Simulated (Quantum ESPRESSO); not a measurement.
# MnSb: magnetism against volume, part 2 of 2

How does volume change the magnetic state of MnSb?

Quantum ESPRESSO 7.5; PBE; plane waves with GBRV 1.5 PBE potentials, no spin-orbit coupling.

So far, absolute magnetization (μB): step 2 (volume 0.92, ferro ++) 7.02; step 3 (antiferromagnetic, Kohn–Sham states 39, start moments [3.5 …) 6.73; step 5 (cell volume +17.4 %, value 1.08 factor) 8.13.

### 6. What a mistake does

As a test, an input with a fault in it is run.

File pw.in:

```
&CONTROL
  calculation = 'scf'
  prefix = 'pwscf'
  outdir = './tmp'
  pseudo_dir = './pseudo'
  disk_io = 'nowf'
  tprnfor = .true.
  tstress = .true.
/
&SYSTEM
  ibrav = 0
  nat = 4
  ntyp = 2
  ecutwfc = 12
  ecutrho = 280
  nbnd = 43
  occupations = 'smearing'
  smearing = 'fd'
  degauss = 0.00367493
  nspin = 2
  starting_magnetization(1) = 0.2333
  starting_magnetization(2) = 0
/
&ELECTRONS
  conv_thr = 8d-09
  electron_maxstep = 60
  mixing_beta = 0.3
/
ATOMIC_SPECIES
Mn     54.9380 mn_pbe_v1.5.uspp.F.UPF
Sb    121.7600 sb_pbe_v1.4.uspp.F.UPF
CELL_PARAMETERS angstrom
   4.1400000000    0.0000000000    0.0000000000
  -2.0700000000    3.5853451717    0.0000000000
   0.0000000000    0.0000000000    5.7900000000
ATOMIC_POSITIONS crystal
Mn      0.0000000000    0.0000000000    0.0000000000
Mn      0.0000000000    0.0000000000    0.5000000000
Sb      0.3333333333    0.6666666667    0.2500000000
Sb      0.6666666667    0.3333333333    0.7500000000
K_POINTS automatic
8 8 8 0 0 0
```

Started as:

```bash
> OMP_NUM_THREADS=1 mpirun -n 2 pw.x -nk 2 -in pw.in > pw.out
```

The log of the run:

```text
[banner, memory and clock lines left out]
Program PWSCF v.7.5 starts

     Message from routine setup:
     using ibrav=0 with symmetry is DISCOURAGED, use correct ibrav instead

     bravais-lattice index     =            0
     lattice parameter (alat)  =       7.8235  a.u.
     unit-cell volume          =     579.9713 (a.u.)^3
     number of atoms/cell      =            4
     number of atomic types    =            2
     number of electrons       =        60.00
     number of Kohn-Sham states=           43
     kinetic-energy cutoff     =      12.0000  Ry
     charge density cutoff     =     280.0000  Ry
     scf convergence threshold =      8.0E-09
     mixing beta               =       0.3000
     number of iterations used =            8  plain     mixing
     Exchange-correlation=  SLA  PW   PBX  PBC
                           (   1   4   3   4   0   0   0)

     [... lines left out ...]
     PseudoPot. # 1 for Mn read from file:
     mn_pbe_v1.5.uspp.F.UPF
     Pseudo is Ultrasoft + core correction, Zval = 15.0

     PseudoPot. # 2 for Sb read from file:
     sb_pbe_v1.4.uspp.F.UPF
     Pseudo is Ultrasoft + core correction, Zval = 15.0

     atomic species   valence    mass     pseudopotential
     Mn               15.00    54.93800     Mn( 1.00)
     Sb               15.00   121.76000     Sb( 1.00)

     Starting magnetic structure
     atomic species   magnetization
     Mn              0.233
     Sb              0.000

     24 Sym. Ops., with inversion, found (12 have fractional translation)

   Cartesian axes

     site n.     atom                  positions (alat units)
         1        Mn     tau(   1) = (   0.0000000   0.0000000   0.0000000  )
         2        Mn     tau(   2) = (   0.0000000   0.0000000   0.6992754  )
         3        Sb     tau(   3) = (  -0.0000000   0.5773503   0.3496377  )
         4        Sb     tau(   4) = (   0.5000000   0.2886751   1.0489130  )

     number of k points=    50  Fermi-Dirac smearing, width (Ry)=  0.0037

     Dense  grid:    45863 G-vectors     FFT dimensions: (  45,  45,  60)

     Smooth grid:     3283 G-vectors     FFT dimensions: (  18,  18,  30)

     Check: negative core charge=   -0.000030
     Generating pointlists ...
     new r_m :   0.2784 (alat units)  2.1782 (a.u.) for type    1
     new r_m :   0.2784 (alat units)  2.1782 (a.u.) for type    2

     Initial potential from superposition of free atoms

     starting charge      56.9998, renormalised to      60.0000
     Starting wfcs are   44 randomized atomic wfcs

     Self-consistent Calculation

     iteration #  1     ecut=    12.00 Ry     beta= 0.30
     Davidson diagonalization with overlap
     ethr =  1.00E-02,  avg # of iterations =  6.0

     total energy              =    -731.44137297 Ry
     estimated scf accuracy    <      62.18374733 Ry

     total magnetization       =     1.52 Bohr mag/cell
     absolute magnetization    =     1.54 Bohr mag/cell

     [... further iterations left out ...]

     iteration # 21     ecut=    12.00 Ry     beta= 0.30
     Davidson diagonalization with overlap
     ethr =  1.80E-11,  avg # of iterations =  3.4

     negative rho (up, down):  0.000E+00 9.004E-04

     Magnetic moment per site  (integrated on atomic sphere of radius R)
     atom   1 (R=0.278)  charge= 13.6782  magn=  1.7575
     atom   2 (R=0.278)  charge= 13.6782  magn=  1.7575
     atom   3 (R=0.278)  charge= 13.0390  magn= -0.0372
     atom   4 (R=0.278)  charge= 13.0390  magn= -0.0372

     End of self-consistent calculation

     Number of k-points >= 100: set verbosity='high' to print the bands.

     the Fermi energy is    11.9869 ev

!    total energy              =    -729.39557373 Ry
     estimated scf accuracy    <          2.2E-09 Ry
     smearing contrib. (-TS)   =      -0.00316621 Ry
     internal energy E=F+TS    =    -729.39240751 Ry

     The total energy is F=E-TS. E is the sum of the following terms:
     one-electron contribution =    -279.62590030 Ry
     hartree contribution      =     158.77552352 Ry
     xc contribution           =    -127.14972896 Ry
     ewald contribution        =    -481.39230177 Ry

     total magnetization       =     3.63 Bohr mag/cell
     absolute magnetization    =     3.82 Bohr mag/cell

     convergence has been achieved in  21 iterations

     negative rho (up, down):  0.000E+00 9.004E-04

     Forces acting on atoms (cartesian axes, Ry/au):

     atom    1 type  1   force =     0.00000000    0.00000000   -0.00000000
     atom    2 type  1   force =     0.00000000    0.00000000    0.00000000
     atom    3 type  2   force =    -0.00000000   -0.00000000   -0.00000000
     atom    4 type  2   force =     0.00000000    0.00000000    0.00000000

     Total force =     0.000000     Total SCF correction =     0.000000

     Computing stress (Cartesian axis) and pressure

     negative rho (up, down):  0.000E+00 9.004E-04
          total   stress  (Ry/bohr**3)                   (kbar)     P=   -35492.36
  -0.24114174  -0.00000000   0.00000000       -35473.17       -0.00        0.00
  -0.00000000  -0.24114174   0.00000000           -0.00   -35473.17        0.00
  -0.00000000   0.00000000  -0.24153301           -0.00        0.00   -35530.73
```

Elapsed: 28 s, on 2 MPI ranks of AMD EPYC 9R45, shared host; peak memory 0.31 GiB; 55 s of CPU time.

Convergence was reached, yet the input spoils the result.

The fault in the input: a cutoff far too low.

Side by side:

```
                   quantity  this run  same start on sound input  difference
        largest moment (μB)    1.7575                     3.4550       -1.70
         magnetization (μB)     3.626                      6.735       -3.11
absolute magnetization (μB)     3.821                      7.638       -3.82
```

One result that differs is the absolute magnetization, 3.82 μB against 7.64 μB.

### 7. The series

The runs not shown differ from these in the moved quantity alone.

States, by row:

```
volume       ferro ++       antiferro +-  no spin polarisation
  0.92  ferromagnetic  antiferromagnetic          non-magnetic
  0.96  ferromagnetic  antiferromagnetic          non-magnetic
     1  ferromagnetic  antiferromagnetic          non-magnetic
  1.04  ferromagnetic  antiferromagnetic          non-magnetic
  1.08  ferromagnetic  antiferromagnetic          non-magnetic
```

Largest site moment against volume:

```
volume (factor)  ferro ++ (μB)  antiferro +- (μB)
         0.9200           3.17               3.09
         0.9600           3.33               3.26
         1.0000           3.45               3.40
         1.0400           3.57               3.53
         1.0800           3.69               3.64
```

The energy less that of the parallel start by volume; values in meV a seeded atom:

```
volume (factor)  antiferro +-  no spin polarisation
         0.9200           104                   744
         0.9600           110                   886
         1.0000           114                  1028
         1.0400           118                  1167
         1.0800           121                  1304
```

The energy over the lowest by volume; values in meV an atom:

```
volume (factor)  ferro ++  antiferro +-  no spin polarisation
         0.9200      4.63          56.7                   376
         0.9600         0          54.8                   443
         1.0000      8.60          65.6                   522
         1.0400      28.0          86.8                   612
         1.0800      55.6           116                   708
```

### 8. Results

* moment, parallel start: 3.17 to 3.69 μB
* states met from these starts: antiferromagnetic and ferromagnetic

In words: The moment of the parallel start goes from 3.17 μB at 0.92 to 3.69 μB at 1.08. The net moment of the cell goes from 6.22 to 7.15 μB. The radius of the spheres follows the nearest distance, so part of the change of the site moments is the spheres'. The largest moment of the start antiferro +- lies between 3.09 and 3.64 μB. The start antiferro +- lies over the parallel one at every finished point, by 104 to 121 meV a seeded atom.

[Logs and program files are shortened in this print: banners, set-up blocks, solver, clock and traceback lines can be left out without a mark of their own.]

[Logs are printed without paths, hosts, clocks, repeated set-up lines and the standing remarks that a program may print on its own settings, such as how far it seeks lower states.]

[Hosts, paths, dates, database ids (printed as entryN), source tags and the programs' standing remarks are cut or masked in the printed files.]

[Where a cell is said to come from a database of computed structures, the database is the Materials Project.]
